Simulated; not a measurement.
## GaP under biaxial strain, [111] free

How do the gap, the valleys and the masses of GaP change in a film strained to its substrate, grown along [111]? The cell was relaxed beforehand at this level; its volume lies 0.1 % over that of the starting entry.

Calculated with an electronic-structure code; DFT r2SCAN, spin-orbit coupling, plane waves, PAW; PAW set soft_1.

### 1. The starting structure

Symmetry: F-43m, No. 216, cubic system. The conventional cell has a = 5.451 Å, b = 5.451 Å, c = 5.451 Å, α = 90.00°, β = 90.00°, γ = 90.00°. Nearest to Ga lie 4 P at 2.36 Å. Nearest to P lie 4 Ga at 2.36 Å. Farther neighbours are not listed.

### 2. Tighter thresholds

The runs that follow take small differences, which need a base closer to rest than an ordinary relaxation gives.

input.yaml reads:

```yaml
crystal:
  lattice:
    - [0.0, 2.72525, 2.72525]
    - [2.72525, 0.0, 2.72525]
    - [2.72525, 2.72525, 0.0]
  atoms:
    - { symbol: Ga, position: [0.0, 0.0, 0.0] }
    - { symbol: P, position: [0.75, 0.75, 0.75] }
kpoints:
  mp_grid: { grid: [8, 8, 8] }
hamiltonian:
  xc: r2scan
  pseudopotentials: { kind: paw_fr, paw: { folder: soft_1 } }
scf:
  occupations: { method: fixed }
output:
  forces: true
  stress: true
  eigenvalues: true
magnetization:
  noncollinear: true
  spin_orbit: true
relax:
  adjacent_minimum: "off"
  f_tol: 0.001
  max_steps: 60
  cell: { stress_tol: 0.01 }
```

Launch:

```sh
dft run input.yaml --threads 4 --pin off --max-ram 9216MiB --backend cpu --events-out ev --progress --plain --runs-dir out
```

Numbers of over 12 decimals in the logs are rounded to 6 here.

Log:

```text
Engine: dft, x86_64-unknown-linux-gnu
Pseudopotentials: kind: paw_fr
Pseudopotential: Ga, paw, valence charge 13, recommended cutoff 500 eV (meta_gga), soft_1/Ga.paw
Pseudopotential: P, paw, valence charge 5, recommended cutoff 500 eV (meta_gga), soft_1/P.paw
Functional definition: r2SCAN
  parameter k0 = 0.174
  parameter k1 = 0.065
  parameter a1 = 4.9479
[...]
F+E_penalty+E_count = -4547.77506793 eV   max|allowed force component| = 4.163e-17 eV/Å   (the final SCF, on the basis selected at the relaxed cell)
  cell:  # Å, volume = 40.5030 Å³
    - [0, 2.725749, 2.725749]
    - [2.725749, 0, 2.725749]
    - [2.725749, 2.725749, 0]
  atoms:
    - { symbol: Ga, position: [0, 0, 0] }
    - { symbol: P, position: [0.750000, 0.750000, 0.750000] }
[key lines of the parts left out:]
SCF converged after 5 iterations
Magnetization: |M| = 0.0000 μB,  M = (+0.0000, +0.0000, +0.0000) μB
Free energy (F): -4547.775068 eV
Fermi energy:    6.903408 eV
P = ⅓ Tr σ = 0.0001 GPa (0.001 kbar)
```

The job ended after 33 s (4 threads of Intel Xeon at 2.50GHz (Skylake/Cascade Lake), shared host; peak memory 0.65 GiB; 2 min of CPU time).

Little changed from the start: no atom moved by 0.005 Å and no cell edge by 0.1 %.

This step gave:

* free energy: -4547.7751 eV
* pressure: 5.39e-5 GPa
* energy per atom: -2273.8875 eV
* volume per atom: 20.25 Å³/atom
* VBM k: 0, 0, 0
* CBM k: 0, 0.375, 0.375
* gap on the ground-state mesh: 1.870 eV
* direct gap on the ground-state mesh: 2.336 eV

### 3. Cell, strain +0 %

A single point: the atoms stay put, and the electrons are solved self-consistently.

The unstrained member of the series.

input.yaml, the sections that differ from step 2:

```yaml
crystal:
  lattice:
    - [0.0, 2.7257486371, 2.7257486371]
    - [2.7257486371, 0.0, 2.7257486371]
    - [2.7257486371, 2.7257486371, 0.0]
  atoms:
    - { symbol: Ga, position: [0.0, 0.0, 0.0] }
    - { symbol: P, position: [0.75, 0.75, 0.75] }
scf:
  occupations: { method: gaussian, width: 0.02 }
# kpoints, hamiltonian, output, magnetization: as in step 2
# relax: removed
```

Log:

```text
[...]
Crystal: 2 atoms, lattice volume = 40.503 Å³
Basis set: ecut = 500 eV, 965 PW (Γ), exchange–correlation on 120×120×120 points (64 copies of the dense FFT grid, shifted against one another)
Bands: 26, of which v1, the nominal top of the filled ones, is band 18 counted from 1 (17 counted from 0)
[...]
k-point 0: bands = [... 14 lower, 6.9034, 6.9034, 6.9034, 6.9034, 9.2394, 9.2394, 10.9404, 10.9404, ... 4 higher]
  k-point 1: bands = [... 14 lower, 6.6090, 6.6090, 6.6643, 6.6681, 9.7679, 9.7679, 11.3561, 11.3561, ... 4 higher]
  k-point 2: bands = [... 14 lower, 6.1534, 6.1534, 6.2138, 6.2184, 9.4215, 9.4215, 11.8997, 11.8997, ... 4 higher]
  k-point 28: bands = [... 14 lower, 3.1578, 3.1751, 3.3135, 3.3621, 11.9078, 11.9112, 12.1583, 12.1849, ... 4 higher]
[key lines of the parts left out:]
SCF converged after 7 iterations
Magnetization: |M| = 0.0000 μB,  M = (+0.0000, +0.0000, +0.0000) μB
Free energy (F): -4547.775068 eV
Fermi energy:    7.838434 eV
P = ⅓ Tr σ = -0.0001 GPa (-0.001 kbar)
```

Elapsed: 8.3 s, on 4 threads; peak memory 0.64 GiB; 27 s of CPU time.

The pressure is 0.00 GPa.

The run ends at a pressure of 0.00 GPa.

### 4. Band edges, strain +0 %

Central differences along 13 directions give the curvature at each extremum. Two step lengths are used, which the caption names.

input.yaml, the sections that differ from step 3:

```yaml
scf:
  occupations: { method: gaussian, width: 0.01 }
  n_extra_bands: 16
output:
  eigenvalues: true
  eigenstates:
    kpoints:
      - [0.0, 0.426507558, 0.426507558]
      - [0.0, 0.429978088, 0.429978088]
      - [0.003470531, 0.426507558, 0.429978088]
      - [0.003470531, 0.429978088, 0.426507558]
      - [0.002454036, 0.428961593, 0.431415629]
      - [-0.002454036, 0.428961593, 0.426507558]
      - [0.002454036, 0.431415629, 0.428961593]
      - [-0.002454036, 0.426507558, 0.428961593]
      [... 204 more points cut here ...]
checkpoint:
  read: start.run
  write: ck
  compress: false
  write_wavefunctions: false
  write_every: 100000
# crystal, kpoints, hamiltonian, magnetization: as in step 3
```

Log:

```text
[...]
Crystal: 2 atoms, lattice volume = 40.503 Å³
Basis set: ecut = 500 eV, 965 PW (Γ), exchange–correlation on 120×120×120 points (64 copies of the dense FFT grid, shifted against one another)
Bands: 34, of which v1, the nominal top of the filled ones, is band 18 counted from 1 (17 counted from 0)
Symmetry: 24 space group operations + 24 with time reversal
[...]
k-point 0: bands = [... 14 lower, 6.9034, 6.9034, 6.9034, 6.9034, 9.2395, 9.2395, 10.9404, 10.9404, ... 12 higher]
  k-point 1: bands = [... 14 lower, 6.6090, 6.6090, 6.6644, 6.6681, 9.7680, 9.7680, 11.3561, 11.3561, ... 12 higher]
  k-point 2: bands = [... 14 lower, 6.1534, 6.1534, 6.2139, 6.2184, 9.4215, 9.4215, 11.8998, 11.8998, ... 12 higher]
  k-point 28: bands = [... 14 lower, 3.1578, 3.1751, 3.3135, 3.3622, 11.9078, 11.9112, 12.1583, 12.1849, ... 12 higher]
[key lines of the parts left out:]
SCF converged after 3 iterations
Magnetization: |M| = 0.0000 μB,  M = (+0.0000, +0.0000, +0.0000) μB
Free energy (F): -4547.775068 eV
Fermi energy:    7.838549 eV
```

Run time: 35 s. Hardware: 4 threads; peak memory 0.73 GiB.

Principal masses from central differences at 0.008 and 0.03 1/Å; none where several bands meet, where no mass tensor could be fitted or where the gap at the point is too small for a parabola. Band extrema:

```tsv
band	point	k1	k2	k3	valleys in the zone	degeneracy	E - E_VBM (eV)	direct gap there (eV)	m1 (m_e)	m2 (m_e)	m3 (m_e)	DOS mass of one valley (m_e)	conductivity mass (m_e)	non-parabolicity (1/eV)
conduction	Γ-X	0	0.4265	0.4265	6	2	1.819	4.541	0.226	0.226	1.03	0.375	0.305	-
conduction	L	0	0	-0.5	4	2	2.017	3.181	0.139	0.139	1.7	0.321	0.201	-
conduction	Γ	0	0	0	1	2	2.336	2.336	0.132	0.132	0.132	0.132	0.132	-
valence	Γ	0	0	0	1	4	0	2.336	-	-	-	-	-	-
```

The gap is 1.819 eV.

### 5. Cell, strain -0.5 %

The strain in the plane is imposed. The free axis is adjusted in a few runs until its stress vanishes, with the ions relaxed where symmetry leaves them free; the last run is shown.

The cell differs from the one that the last finished run ended in (α 60.0 → 59.7°, β 60.0 → 59.7°, γ 60.0 → 59.7°; other edges change by under 0.2 %).

input.yaml, the sections that differ from step 4:

```yaml
crystal:
  lattice:
    - [0.0129599642, 2.7250798581, 2.7250798581]
    - [2.7250798581, 0.0129599642, 2.7250798581]
    - [2.7250798581, 2.7250798581, 0.0129599642]
  atoms:
    - { symbol: Ga, position: [0.0, 0.0, 0.0] }
    - { symbol: P, position: [0.75, 0.75, 0.75] }
scf:
  occupations: { method: gaussian, width: 0.02 }
output:
  forces: true
  stress: true
  eigenvalues: true
relax:
  adjacent_minimum: "off"
  f_tol: 0.001
  max_steps: 60
# kpoints, hamiltonian, magnetization: as in step 4
# checkpoint: removed
```

Log:

```text
[...]
k-point 64: bands = [... 14 lower, 5.7975, 5.7975, 5.8650, 5.8650, 9.1235, 9.1235, 12.0183, 12.0183, ... 4 higher]
--- Relaxed structure (4 steps of the walk, 4 accepted, 0 SCFs on fresh bases) ---
  F+E_penalty+E_count = -4547.77373937 eV   max|allowed force component| = 3.601e-5 eV/Å
  atoms:
    - { symbol: Ga, position: [-0.00031999, -0.00031999, -0.00031999] }
    - { symbol: P, position: [0.750320, 0.750320, 0.750320] }
[key lines of the parts left out:]
SCF converged after 2 iterations
Magnetization: |M| = 0.0000 μB,  M = (+0.0000, +0.0000, +0.0000) μB
Free energy (F): -4547.773739 eV
Fermi energy:    7.941903 eV
P = ⅓ Tr σ = 0.7067 GPa (7.067 kbar)
```

Wall time 64 s (4 threads); peak memory 0.73 GiB; 3.9 min of CPU time.

Hardly anything moved in the relaxation; the energy changed by under 0.2 meV an atom.

With a free strain of +0.21 %, built into this cell, the stress on the free axis is gone.

### 6. Band edges, strain -0.5 %

input.yaml reads:

```yaml
crystal:
  lattice:
    - [0.0129599642, 2.7250798581, 2.7250798581]
    - [2.7250798581, 0.0129599642, 2.7250798581]
    - [2.7250798581, 2.7250798581, 0.0129599642]
  atoms:
    - { symbol: Ga, position: [-0.0003199895, -0.0003199895, -0.0003199895] }
    - { symbol: P, position: [0.7503199895, 0.7503199895, 0.7503199895] }
kpoints:
  mp_grid: { grid: [8, 8, 8] }
hamiltonian:
  xc: r2scan
  pseudopotentials: { kind: paw_fr, paw: { folder: soft_1 } }
scf:
  occupations: { method: gaussian, width: 0.01 }
  n_extra_bands: 16
output:
  eigenvalues: true
  eigenstates:
    kpoints:
      - [-0.000116807, 0.428350353, 0.428350353]
      - [-0.000100306, 0.431820032, 0.431820032]
      - [0.003352872, 0.428366854, 0.431820032]
      - [0.003352872, 0.431820032, 0.428366854]
      - [0.002348295, 0.430815455, 0.43325722]
      - [-0.002558573, 0.430792118, 0.428350353]
      - [0.002348295, 0.43325722, 0.430815455]
      - [-0.002558573, 0.428350353, 0.430792118]
      [... 257 more points cut here ...]
magnetization:
  noncollinear: true
  spin_orbit: true
checkpoint:
  read: start.run
  write: ck
  compress: false
  write_wavefunctions: false
  write_every: 100000
```

Log:

```text
[...]
Crystal: 2 atoms, lattice volume = 40.184 Å³
Basis set: ecut = 500 eV, 971 PW (Γ), exchange–correlation on 120×120×120 points (64 copies of the dense FFT grid, shifted against one another)
Bands: 34, of which v1, the nominal top of the filled ones, is band 18 counted from 1 (17 counted from 0)
Symmetry: 6 space group operations + 6 with time reversal
[...]
k-point 0: bands = [... 14 lower, 6.9949, 6.9949, 7.0235, 7.0235, 9.4060, 9.4060, 11.0299, 11.0299, ... 12 higher]
  k-point 1: bands = [... 14 lower, 6.6896, 6.6899, 6.7629, 6.7662, 9.8931, 9.8940, 11.4350, 11.4484, ... 12 higher]
  k-point 2: bands = [... 14 lower, 6.2296, 6.2298, 6.3023, 6.3067, 9.5283, 9.5290, 11.9887, 11.9921, ... 12 higher]
  k-point 64: bands = [... 14 lower, 5.7975, 5.7975, 5.8650, 5.8650, 9.1235, 9.1235, 12.0183, 12.0183, ... 12 higher]
[key lines of the parts left out:]
SCF converged after 3 iterations
Magnetization: |M| = 0.0000 μB,  M = (+0.0000, +0.0000, +0.0000) μB
Free energy (F): -4547.773739 eV
Fermi energy:    7.942031 eV
```

Run time: 53 s. Hardware: 4 threads; peak memory 0.8 GiB.

Principal masses from central differences at 0.008 and 0.03 1/Å; none where several bands meet, where no mass tensor could be fitted or where the gap at the point is too small for a parabola; none for the valence maximum, since another band lies close below it and the curvature changes within a few kT or between the two step lengths. Band extrema:

```tsv
band	point	k1	k2	k3	valleys in the zone	degeneracy	E - E_VBM (eV)	direct gap there (eV)	m1 (m_e)	m2 (m_e)	m3 (m_e)	DOS mass of one valley (m_e)	conductivity mass (m_e)	non-parabolicity (1/eV)
conduction	Γ-X	-1.00e-4	0.4284	0.4284	6	2	1.784	4.538	0.204	0.252	1.08	0.381	0.306	-
conduction	L	0	0.5	0	3	2	1.997	3.202	0.138	0.142	1.76	0.325	0.202	-
conduction	L	0.5	0.5	0.5	1	2	2.1	3.259	0.141	0.141	1.78	0.329	0.204	-
conduction	Γ	0	0	0	1	2	2.382	2.382	0.125	0.141	0.141	0.135	0.135	-
valence	Γ	0	0	0	1	2	0	2.382	-	-	-	-	-	-
```

The gap is 1.784 eV, -36 meV against the first member of the series.

### 7. Cell, strain +0.5 %

The cell differs from the one that the last finished run ended in (α 59.7 → 60.3°, β 59.7 → 60.3°, γ 59.7 → 60.3°; other edges change by under 0.2 %).

input.yaml, the sections that differ from step 6:

```yaml
crystal:
  lattice:
    - [-0.0129599642, 2.726417416, 2.726417416]
    - [2.726417416, -0.0129599642, 2.726417416]
    - [2.726417416, 2.726417416, -0.0129599642]
  atoms:
    - { symbol: Ga, position: [0.0, 0.0, 0.0] }
    - { symbol: P, position: [0.75, 0.75, 0.75] }
scf:
  occupations: { method: gaussian, width: 0.02 }
output:
  forces: true
  stress: true
  eigenvalues: true
relax:
  adjacent_minimum: "off"
  f_tol: 0.001
  max_steps: 60
# kpoints, hamiltonian, magnetization: as in step 6
# checkpoint: removed
```

Log:

```text
[...]
Crystal: 2 atoms, lattice volume = 40.822 Å³
Basis set: ecut = 500 eV, 1013 PW (Γ), exchange–correlation on 120×120×120 points (64 copies of the dense FFT grid, shifted against one another)
Bands: 26, of which v1, the nominal top of the filled ones, is band 18 counted from 1 (17 counted from 0)
[...]
k-point 64: bands = [... 14 lower, 5.5496, 5.5496, 5.6163, 5.6163, 8.7209, 8.7209, 11.7516, 11.7516, ... 4 higher]
--- Relaxed structure (4 steps of the walk, 4 accepted, 0 SCFs on fresh bases) ---
  F+E_penalty+E_count = -4547.77377765 eV   max|allowed force component| = 2.105e-4 eV/Å
  atoms:
    - { symbol: Ga, position: [0.000309054, 0.000309054, 0.000309054] }
    - { symbol: P, position: [0.749691, 0.749691, 0.749691] }
[key lines of the parts left out:]
SCF converged after 2 iterations
Magnetization: |M| = 0.0000 μB,  M = (+0.0000, +0.0000, +0.0000) μB
Free energy (F): -4547.773778 eV
Fermi energy:    7.756544 eV
P = ⅓ Tr σ = -0.6760 GPa (-6.760 kbar)
```

Wall time 61 s (4 threads); peak memory 0.73 GiB; 3.7 min of CPU time.

No atom moved by 0.005 Å in the relaxation.

With a free strain of -0.21 %, built into this cell, the stress on the free axis is gone.

### 8. Band edges, strain +0.5 %

input.yaml reads:

```yaml
crystal:
  lattice:
    - [-0.0129599642, 2.726417416, 2.726417416]
    - [2.726417416, -0.0129599642, 2.726417416]
    - [2.726417416, 2.726417416, -0.0129599642]
  atoms:
    - { symbol: Ga, position: [0.0003090543, 0.0003090543, 0.0003090543] }
    - { symbol: P, position: [0.7496909457, 0.7496909457, 0.7496909457] }
kpoints:
  mp_grid: { grid: [8, 8, 8] }
hamiltonian:
  xc: r2scan
  pseudopotentials: { kind: paw_fr, paw: { folder: soft_1 } }
scf:
  occupations: { method: gaussian, width: 0.01 }
  n_extra_bands: 16
output:
  eigenvalues: true
  eigenstates:
    kpoints:
      - [9.792e-06, 0.427110342, 0.427110342]
      - [-6.709e-06, 0.430581724, 0.430581724]
      - [0.003481175, 0.427093841, 0.430581724]
      - [0.003481175, 0.430581724, 0.427093841]
      - [0.002452762, 0.429553312, 0.432019618]
      - [-0.002456514, 0.429576648, 0.427110342]
      - [0.002452762, 0.432019618, 0.429553312]
      - [-0.002456514, 0.427110342, 0.429576648]
      [... 257 more points cut here ...]
magnetization:
  noncollinear: true
  spin_orbit: true
checkpoint:
  read: start.run
  write: ck
  compress: false
  write_wavefunctions: false
  write_every: 100000
```

Log:

```text
[...]
Crystal: 2 atoms, lattice volume = 40.822 Å³
Basis set: ecut = 500 eV, 1013 PW (Γ), exchange–correlation on 120×120×120 points (64 copies of the dense FFT grid, shifted against one another)
Bands: 34, of which v1, the nominal top of the filled ones, is band 18 counted from 1 (17 counted from 0)
Symmetry: 6 space group operations + 6 with time reversal
[...]
k-point 0: bands = [... 14 lower, 6.7864, 6.7864, 6.8284, 6.8284, 9.0679, 9.0679, 10.8369, 10.8369, ... 12 higher]
  k-point 1: bands = [... 14 lower, 6.5130, 6.5134, 6.5838, 6.5871, 9.6370, 9.6376, 11.2477, 11.2564, ... 12 higher]
  k-point 2: bands = [... 14 lower, 6.0672, 6.0675, 6.1378, 6.1420, 9.3138, 9.3146, 11.7952, 11.7976, ... 12 higher]
  k-point 64: bands = [... 14 lower, 5.5496, 5.5496, 5.6163, 5.6163, 8.7209, 8.7209, 11.7516, 11.7516, ... 12 higher]
[key lines of the parts left out:]
SCF converged after 3 iterations
Magnetization: |M| = 0.0000 μB,  M = (+0.0000, +0.0000, +0.0000) μB
Free energy (F): -4547.773778 eV
Fermi energy:    7.756669 eV
```

Run time: 52 s. Hardware: 4 threads; peak memory 0.81 GiB; 3.3 min of CPU time.

Principal masses from central differences at 0.008 and 0.03 1/Å; none where several bands meet, where no mass tensor could be fitted or where the gap at the point is too small for a parabola; none for the valence maximum, since another band lies close below it and the curvature changes within a few kT or between the two step lengths. Band extrema:

```tsv
band	point	k1	k2	k3	valleys in the zone	degeneracy	E - E_VBM (eV)	direct gap there (eV)	m1 (m_e)	m2 (m_e)	m3 (m_e)	DOS mass of one valley (m_e)	conductivity mass (m_e)	non-parabolicity (1/eV)
conduction	Γ-X	0	0.4271	0.4271	6	2	1.806	4.506	0.206	0.253	1.04	0.379	0.307	-
conduction	L	0	0.5	0	3	2	1.992	3.153	0.138	0.141	1.76	0.325	0.201	-
conduction	L	0.5	0.5	0.5	1	2	1.893	3.105	0.139	0.139	1.75	0.323	0.2	-
conduction	Γ	0	0	0	1	2	2.24	2.24	0.125	0.125	0.138	0.129	0.129	-
valence	Γ	0	0	0	1	2	0	2.24	-	-	-	-	-	-
```

The gap is 1.806 eV, -14 meV against the first member of the series.

### 9. Cell, strain -1 %

The cell differs from the one that the last finished run ended in (α 60.3 → 59.4°, β 60.3 → 59.4°, γ 60.3 → 59.4°; other edges change by under 0.2 %).

input.yaml, the sections that differ from step 8:

```yaml
crystal:
  lattice:
    - [0.0259199285, 2.7244110792, 2.7244110792]
    - [2.7244110792, 0.0259199285, 2.7244110792]
    - [2.7244110792, 2.7244110792, 0.0259199285]
  atoms:
    - { symbol: Ga, position: [0.0, 0.0, 0.0] }
    - { symbol: P, position: [0.75, 0.75, 0.75] }
scf:
  occupations: { method: gaussian, width: 0.02 }
output:
  forces: true
  stress: true
  eigenvalues: true
relax:
  adjacent_minimum: "off"
  f_tol: 0.001
  max_steps: 60
# kpoints, hamiltonian, magnetization: as in step 8
# checkpoint: removed
```

Log:

```text
[...]
Crystal: 2 atoms, lattice volume = 39.866 Å³
Basis set: ecut = 500 eV, 971 PW (Γ), exchange–correlation on 120×120×120 points (64 copies of the dense FFT grid, shifted against one another)
Bands: 26, of which v1, the nominal top of the filled ones, is band 18 counted from 1 (17 counted from 0)
[...]
k-point 64: bands = [... 14 lower, 5.9256, 5.9256, 5.9936, 5.9936, 9.3300, 9.3300, 12.1552, 12.1552, ... 4 higher]
--- Relaxed structure (4 steps of the walk, 4 accepted, 0 SCFs on fresh bases) ---
  F+E_penalty+E_count = -4547.76970133 eV   max|allowed force component| = 6.608e-4 eV/Å
  atoms:
    - { symbol: Ga, position: [-0.000644273, -0.000644273, -0.000644273] }
    - { symbol: P, position: [0.750644, 0.750644, 0.750644] }
[key lines of the parts left out:]
SCF converged after 2 iterations
Magnetization: |M| = 0.0000 μB,  M = (+0.0000, +0.0000, +0.0000) μB
Free energy (F): -4547.769701 eV
Fermi energy:    8.036817 eV
P = ⅓ Tr σ = 1.4445 GPa (14.445 kbar)
```

Elapsed: 63 s, on 4 threads; peak memory 0.72 GiB.

Relaxation path:

```tsv
step	energy less that of the first step (eV)	largest force component (eV/Å)
1	0.0000	0.0726
2	-0.0007	0.0293
3	-0.0008	0.0005
4	-0.0008	0.0007
```

The run keeps the 6 symmetry operations that it works with, so distortions that break them were not tested.

The relaxed structure:

```
Ga P
1.0
     0.02592    2.72441    2.72441
     2.72441    0.02592    2.72441
     2.72441    2.72441    0.02592
Ga P
1 1
Cartesian
  -0.0035 -0.0035 -0.0035
  4.1096 4.1096 4.1096
```

With a free strain of +0.43 %, built into this cell, the stress on the free axis is gone.

(Continued in part 2 of 3.)

[Launcher and loader lines and one remark on files are left out of these logs.]

[Logs are printed without paths, hosts, clocks, repeated set-up lines and the standing remarks that a program may print on its own settings, such as how far it seeks lower states.]

[Hosts, paths, dates, database ids (printed as entryN), source tags and the programs' standing remarks are cut or masked in the printed files.]
